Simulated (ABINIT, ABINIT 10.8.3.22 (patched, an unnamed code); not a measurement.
**A GW chain in ABINIT: Ba2H3I (P-3m1)**

Wanted: ground state, empty states, screening and self-energy for Ba2H3I (P-3m1).

Method: LDA and many-body steps on it, plane waves, in ABINIT 10.8.3.22 (patched build).

This is a report of a sequence of runs, with most program output left out.

## (1) The structure

The structure is trigonal, space group P-3m1 (No. 164). Conventional cell: a = 4.536 Å, b = 4.536 Å, c = 8.120 Å, α = 90.00°, β = 90.00°, γ = 120.00°. Nearest to Ba lie 7 H at 2.64 to 3.02 Å and 3 I at 3.66 Å. H has 4 Ba at 2.64 to 2.67 Å nearest. Nearest to H lie 6 H at 2.87 Å and 6 Ba at 3.02 Å. Nearest to I lie 6 Ba at 3.66 Å. Farther neighbours and most contacts between anions are not listed.

The cell and positions are those that the Materials Project relaxed with its own functionals (PBE, PBE+U or r2SCAN), kept fixed. Spin-orbit coupling is left out unless a step names it.

## (2) Ground state

This step: ABINIT 10.8.3.22 (patched build); DFT, LDA, plane waves, norm-conserving pseudopotentials.

The ground-state density comes first.

The input, run.abi:

```
acell 3*1.0 Angstrom
rprim 
  4.536403231722 0.000000000020 0.000000000000
  -2.268201615878 3.928640440471 0.000000000000
  0.000000000000 0.000000000000 8.119554120000
ntypat 3
znucl 56 1 53
natom 6
typat 1 1 2 2 2 3
xred 
  0.666666666667 0.333333333333 0.684719380000
  0.333333333333 0.666666666667 0.315280620000
  0.666666666667 0.333333333333 0.356100520000
  0.333333333333 0.666666666667 0.643899480000
  0.000000000000 0.000000000000 0.500000000000
  0.000000000000 0.000000000000 0.000000000000
pp_dirpath "pseudos"
pseudos "Ba.upf, H.upf, I.upf"
ecut 31
ngkpt 6 6 4
nshiftk 1
shiftk 0 0 0
kptopt 1
chksymbreak 0
nband 22
occopt 1
tolvrs 1e-10
nstep 60
prtwf 0
optforces 0
optstress 0
indata_prefix "in"
outdata_prefix "out"
tmpdata_prefix "tmp"
```

Started as:

```console
$ abinit run.abi > log
```

Run time: 2.7 min. Hardware: 1 MPI rank of Arm Neoverse V1, shared host; peak memory 0.15 GiB.

Numbers from this step:

```
total energy               : -1939.4861 eV
gap                        : 1.962 eV
k of the valence top       : 0, 0, 0.5
k of the conduction bottom : 0.5, 0, 0.5
least direct gap           : 2.324 eV
```

The gap is indirect, with the least direct gap 0.36 eV higher.

## (3) Bands along the symmetry lines

Levels along a band path, at the cheap level, show where the edges lie and whether the meshes to come will hold them.

The input, run.abi:

```
acell 3*1.0 Angstrom
rprim 
  4.536403231722 0.000000000020 0.000000000000
  -2.268201615878 3.928640440471 0.000000000000
  0.000000000000 0.000000000000 8.119554120000
ntypat 3
znucl 56 1 53
natom 6
typat 1 1 2 2 2 3
xred 
  0.666666666667 0.333333333333 0.684719380000
  0.333333333333 0.666666666667 0.315280620000
  0.666666666667 0.333333333333 0.356100520000
  0.333333333333 0.666666666667 0.643899480000
  0.000000000000 0.000000000000 0.500000000000
  0.000000000000 0.000000000000 0.000000000000
pp_dirpath "pseudos"
pseudos "Ba.upf, H.upf, I.upf"
ecut 31
iscf -2
irdden 1
kptopt 0
nkpt 75
kpt 
  0.00000000 0.00000000 0.00000000
  0.06250000 0.00000000 0.00000000
  0.12500000 0.00000000 0.00000000
  0.18750000 0.00000000 0.00000000
  0.25000000 0.00000000 0.00000000
  0.31250000 0.00000000 0.00000000
  0.37500000 0.00000000 0.00000000
  0.43750000 0.00000000 0.00000000
  0.50000000 0.00000000 0.00000000
  0.47916667 0.04166667 0.00000000
  0.45833333 0.08333333 0.00000000
  0.43750000 0.12500000 0.00000000
  0.41666666 0.16666666 0.00000000
  0.39583333 0.20833333 0.00000000
  0.37500000 0.25000000 0.00000000
  0.35416666 0.29166666 0.00000000
  0.33333333 0.33333333 0.00000000
  0.29166666 0.29166666 0.00000000
  0.25000000 0.25000000 0.00000000
  0.20833333 0.20833333 0.00000000
  0.16666666 0.16666666 0.00000000
  0.12500000 0.12500000 0.00000000
  0.08333333 0.08333333 0.00000000
  0.04166667 0.04166667 0.00000000
  0.00000000 0.00000000 0.00000000
  0.00000000 0.00000000 0.06250000
  0.00000000 0.00000000 0.12500000
  0.00000000 0.00000000 0.18750000
  0.00000000 0.00000000 0.25000000
  0.00000000 0.00000000 0.31250000
  0.00000000 0.00000000 0.37500000
  0.00000000 0.00000000 0.43750000
  0.00000000 0.00000000 0.50000000
  0.06250000 0.00000000 0.50000000
  0.12500000 0.00000000 0.50000000
  0.18750000 0.00000000 0.50000000
  0.25000000 0.00000000 0.50000000
  0.31250000 0.00000000 0.50000000
  0.37500000 0.00000000 0.50000000
  0.43750000 0.00000000 0.50000000
  0.50000000 0.00000000 0.50000000
  0.47916667 0.04166667 0.50000000
  0.45833333 0.08333333 0.50000000
  0.43750000 0.12500000 0.50000000
  0.41666666 0.16666666 0.50000000
  0.39583333 0.20833333 0.50000000
  0.37500000 0.25000000 0.50000000
  0.35416666 0.29166666 0.50000000
  0.33333333 0.33333333 0.50000000
  0.29166666 0.29166666 0.50000000
  0.25000000 0.25000000 0.50000000
  0.20833333 0.20833333 0.50000000
  0.16666666 0.16666666 0.50000000
  0.12500000 0.12500000 0.50000000
  0.08333333 0.08333333 0.50000000
  0.04166667 0.04166667 0.50000000
  0.00000000 0.00000000 0.50000000
  0.50000000 0.00000000 0.50000000
  0.50000000 0.00000000 0.43750000
  0.50000000 0.00000000 0.37500000
  0.50000000 0.00000000 0.31250000
  0.50000000 0.00000000 0.25000000
  0.50000000 0.00000000 0.18750000
  0.50000000 0.00000000 0.12500000
  0.50000000 0.00000000 0.06250000
  0.50000000 -0.00000000 0.00000000
  0.33333333 0.33333333 0.50000000
  0.33333333 0.33333333 0.43750000
  0.33333333 0.33333333 0.37500000
  0.33333333 0.33333333 0.31250000
  0.33333333 0.33333333 0.25000000
  0.33333333 0.33333333 0.18750000
  0.33333333 0.33333333 0.12500000
  0.33333333 0.33333333 0.06250000
  0.33333333 0.33333333 0.00000000
istwfk *1
nband 22
nbdbuf 2
tolwfr 1e-08
nstep 40
prtwf 0
prtvol 0
indata_prefix "in"
outdata_prefix "out"
tmpdata_prefix "tmp"
```

Started as:

```console
$ abinit run.abi > log
```

Elapsed: 4.2 min, on 1 MPI rank; peak memory 0.27 GiB.

Numbers from this step:

| Item | Value |
| --- | --- |
| gap | 1.962 eV |
| k of the valence top | 0, 0, 0.5 |
| k of the conduction bottom | 0.5, 0, 0.5 |
| least direct gap | 2.324 eV |

The gap is 1.962 eV, as in the run before at this level.

The electronic bands at the labelled points (eV, zero at the top of the highest filled band):

```
    point  band 12  band 13  band 14  band 15  band 16  band 17  band 18  band 19
        Γ    -2.39    -2.39    -2.23    -0.05     2.42     2.50     2.50     2.59
  halfway    -2.65    -2.58    -2.27    -1.13     2.83     2.85     3.03     3.15
        M    -2.76    -2.33    -1.93    -1.77     2.57     3.04     3.22     3.58
  halfway    -3.04    -2.15    -1.94    -1.81     2.33     2.80     2.92     3.77
        K    -3.26    -2.03    -1.87    -1.87     2.26     2.26     2.91     4.17
  halfway    -2.72    -2.54    -2.25    -1.32     2.74     2.86     3.04     3.06
        Γ    -2.39    -2.39    -2.23    -0.05     2.42     2.50     2.50     2.59
  halfway    -2.40    -2.40    -2.25    -0.03     2.40     2.40     2.47     2.81
        A    -2.41    -2.41    -2.31     0.00     2.32     2.32     2.44     3.11
  halfway    -2.57    -2.48    -2.28    -1.23     2.12     2.56     2.85     3.43
        L    -2.73    -2.19    -2.11    -1.90     1.96     2.69     2.86     4.34
  halfway    -3.06    -2.07    -2.05    -1.94     2.48     2.76     2.87     4.21
        H    -3.30    -2.02    -1.94    -1.94     2.92     2.92     3.09     4.33
  halfway    -2.81    -2.40    -2.22    -1.41     1.99     2.97     2.99     3.27
        A    -2.41    -2.41    -2.31     0.00     2.32     2.32     2.44     3.11
jump to L    -2.73    -2.19    -2.11    -1.90     1.96     2.69     2.86     4.34
  halfway    -2.74    -2.29    -1.94    -1.89     2.24     2.90     2.93     3.73
        M    -2.76    -2.33    -1.93    -1.77     2.57     3.04     3.22     3.58
jump to H    -3.30    -2.02    -1.94    -1.94     2.92     2.92     3.09     4.33
  halfway    -3.28    -2.02    -1.91    -1.91     2.54     2.54     3.01     4.15
        K    -3.26    -2.03    -1.87    -1.87     2.26     2.26     2.91     4.17
```

## (4) Empty states on the mesh, 3×3×1 mesh, 93 bands

The sums over transitions need many empty states on a uniform mesh; this step solves for them.

The input, run.abi:

```
acell 3*1.0 Angstrom
rprim 
  4.536403231722 0.000000000020 0.000000000000
  -2.268201615878 3.928640440471 0.000000000000
  0.000000000000 0.000000000000 8.119554120000
ntypat 3
znucl 56 1 53
natom 6
typat 1 1 2 2 2 3
xred 
  0.666666666667 0.333333333333 0.684719380000
  0.333333333333 0.666666666667 0.315280620000
  0.666666666667 0.333333333333 0.356100520000
  0.333333333333 0.666666666667 0.643899480000
  0.000000000000 0.000000000000 0.500000000000
  0.000000000000 0.000000000000 0.000000000000
pp_dirpath "pseudos"
pseudos "Ba.upf, H.upf, I.upf"
ecut 31
ngkpt 3 3 1
nshiftk 1
shiftk 0 0 0
kptopt 1
chksymbreak 0
iscf -2
irdden 1
istwfk *1
nband 93
nbdbuf 8
tolwfr 1e-09
nstep 60
prtvol 0
indata_prefix "in"
outdata_prefix "out"
tmpdata_prefix "tmp"
```

Started as:

```console
$ abinit run.abi > log
```

Elapsed: 72 s, on 1 MPI rank; peak memory 0.11 GiB.

This step gave:

```
gap                                                           : 2.309 eV
k of the valence top                                          : 0, 0, 0
k of the conduction bottom                                    : 0.3333, 0.3333, 0
least direct gap                                              : 2.472 eV
k points computed                                             : 3
lowest point of the top converged band, above the valence top : 29.05 eV
```

On this mesh the gap is 2.309 eV. The earlier step found 1.962 eV, so this mesh misses an edge.

## (5) Screening, 3×3×1 mesh, 85 bands, screening to 98 eV

The RPA dielectric matrix is built and inverted for each q.

This step: RPA screening on LDA, plane waves, norm-conserving pseudopotentials.

Changes to run.abi since step 4:

```diff
@@ -24,10 +24,11 @@
 chksymbreak 0
-iscf -2
-irdden 1
 istwfk *1
-nband 93
-nbdbuf 8
-tolwfr 1e-09
-nstep 60
-prtvol 0
+occopt 1
+irdwfk 1
+optdriver 3
+nband 85
+ecuteps 3.6
+inclvkb 2
+awtr 1
+symchi 1
 indata_prefix "in"
```

Started as:

```console
$ abinit run.abi > log
```

Elapsed: 28 s, on 1 MPI rank; peak memory 0.28 GiB.

This step gave:

- ε∞ with local fields, on this mesh, along the program's q direction: 4.945
- the same without local fields: 5.660
- plasma frequency: 16.91 eV
- plane waves in the screening matrix: 337

Local fields lower ε∞ by 13 %. On a Γ-centred mesh this coarse the value itself is usually too large, while a short band sum pulls it down.

## (6) Self-energy, 3×3×1 mesh, 85 bands, screening to 98 eV

The self-energy is evaluated for the states that the input lists, and the levels follow from it, in one-shot runs by the linearised quasiparticle equation.

This step: G0W0 on LDA, plane waves, norm-conserving pseudopotentials.

Changes to run.abi since step 5:

```diff
@@ -27,8 +27,17 @@
 irdwfk 1
-optdriver 3
+optdriver 4
 nband 85
+gwcalctyp 0
+ecutsigx 31
+symsigma 1
+nkptgw 2
+kptgw 
+  0.0000000000 0.0000000000 0.0000000000
+  0.3333333333 0.3333333333 0.0000000000
+bdgw 
+  14 18
+  14 17
 ecuteps 3.6
-inclvkb 2
-awtr 1
-symchi 1
+irdscr 1
+ppmodel 1
 indata_prefix "in"
```

Started as:

```console
$ abinit run.abi > log
```

The job ended after 18 s (1 MPI rank; peak memory 0.26 GiB).

This step gave:

```
G0W0 gap on the points computed              : 3.876 eV
starting gap on the mesh                     : 2.309 eV
k of the valence top                         : 0, 0, 0
k of the conduction bottom                   : 0.3333, 0.3333, 0
Z at the valence top                         : 0.777
Z at the conduction bottom                   : 0.817
least direct G0W0 gap on the computed points : 3.953 eV
```

The gap on the mesh goes from 2.31 eV to 3.88 eV, a correction of +1.57 eV. The start differs from the 1.96 eV found before because the two sample other k points.

Limits: finite bands, cutoff and mesh; no spin-orbit coupling; coarse k mesh. v1 is the top filled band, c1 the lowest empty one. The levels before and after the correction (eV, zero at the valence-band top of each column):

```
           conduction bottom  valence top
Kohn-Sham               2.31         0.00
     G0W0               3.88         0.00
```

```
                           level  energy (eV)
Kohn-Sham                   Γ v2       -2.177
Kohn-Sham                   Γ v1        0.000
Kohn-Sham                   Γ c1        2.472
Kohn-Sham                Γ c2-c3        2.550
Kohn-Sham  (0.333 0.333 0) v2-v1       -1.818
Kohn-Sham  (0.333 0.333 0) c1-c2        2.309
     G0W0                   Γ v2       -2.249
     G0W0                   Γ v1        0.000
     G0W0                   Γ c1        3.953
     G0W0                Γ c2-c3        4.232
     G0W0  (0.333 0.333 0) v2-v1       -1.913
     G0W0  (0.333 0.333 0) c1-c2        3.876
```

## (7) Where the time went

Times are wall times on 1 MPI rank of Arm Neoverse V1, shared host, good to a factor of about two.

```
                          step     time  share  memory (GiB)
                  ground state  2.7 min   30 %          0.15
bands along the symmetry lines  4.2 min   47 %          0.27
      empty states on the mesh     72 s   14 %          0.11
                     screening     28 s    5 %          0.28
                   self-energy     18 s    3 %          0.26
```

## (8) Results

```
LDA gap                              : 1.96 eV, indirect
G0W0 gap on the mesh                 : 3.88 eV
G0W0 gap over the zone (rigid shift) : 3.53 eV
GW settings                          : 3×3×1 mesh, 85 bands, screening to 98 eV, Godby-Needs plasmon pole
known limits                         : not at the basis limit; no spin-orbit coupling; coarse k mesh
```

G0W0 moves the gap on the mesh from 2.31 eV to 3.88 eV (+1.57 eV), with Z of 0.78 and 0.82 at the edges. The mesh misses the band edges by 0.35 eV in all; a rigid shift gives 3.53 eV for the zone. Local fields lower the RPA ε∞ on this mesh from 5.66 to 4.95; a Γ-centred mesh this coarse tends to raise both, most where the direct gap is narrow, while a short band sum lowers them. Only 2 of the mesh's irreducible points were corrected, so a valley elsewhere could overtake. The dearest step here is «bands along the symmetry lines». Bands and cutoff are finite, so the gap is not at the basis limit. The miss can reach some tenths of an eV and take either sign; the mesh is an error of its own. In the G0W0 run levels were corrected at 2 k points alone, so a gap called «on the mesh» is the least over those, and an edge elsewhere would be missed. A denser mesh or path gives a starting gap of 1.96 eV: the GW mesh misses a band edge, so its gaps are not the fundamental one. The 3×3×1 mesh is coarse for this cell, which bears on the long-range parts of exchange and screening. The many-body steps are scalar-relativistic: spin-orbit coupling is not in them.

[Paths, hosts, dates, memory and timing lines, banners, echoed tables and standing remarks are left out of the program output.]

[Logs are printed without paths, hosts, clocks, repeated set-up lines and the standing remarks that a program may print on its own settings, such as how far it seeks lower states.]

[Runs of the session that timed out or met a known fault of the program may be left out.]

[Hosts, paths, dates, database ids (printed as entryN), source tags and the programs' standing remarks are cut or masked in the printed files.]

[G0W0 gaps are taken among the corrected bands and points alone; a level outside them can change the order at an edge.]

[Where the unnamed code stands beside ABINIT at settings called matched, ABINIT's density can come from a denser mesh and the files from another edition; pairs whose starting gaps differed by over 0.03 eV were left out, so agreement reads better than it is.]
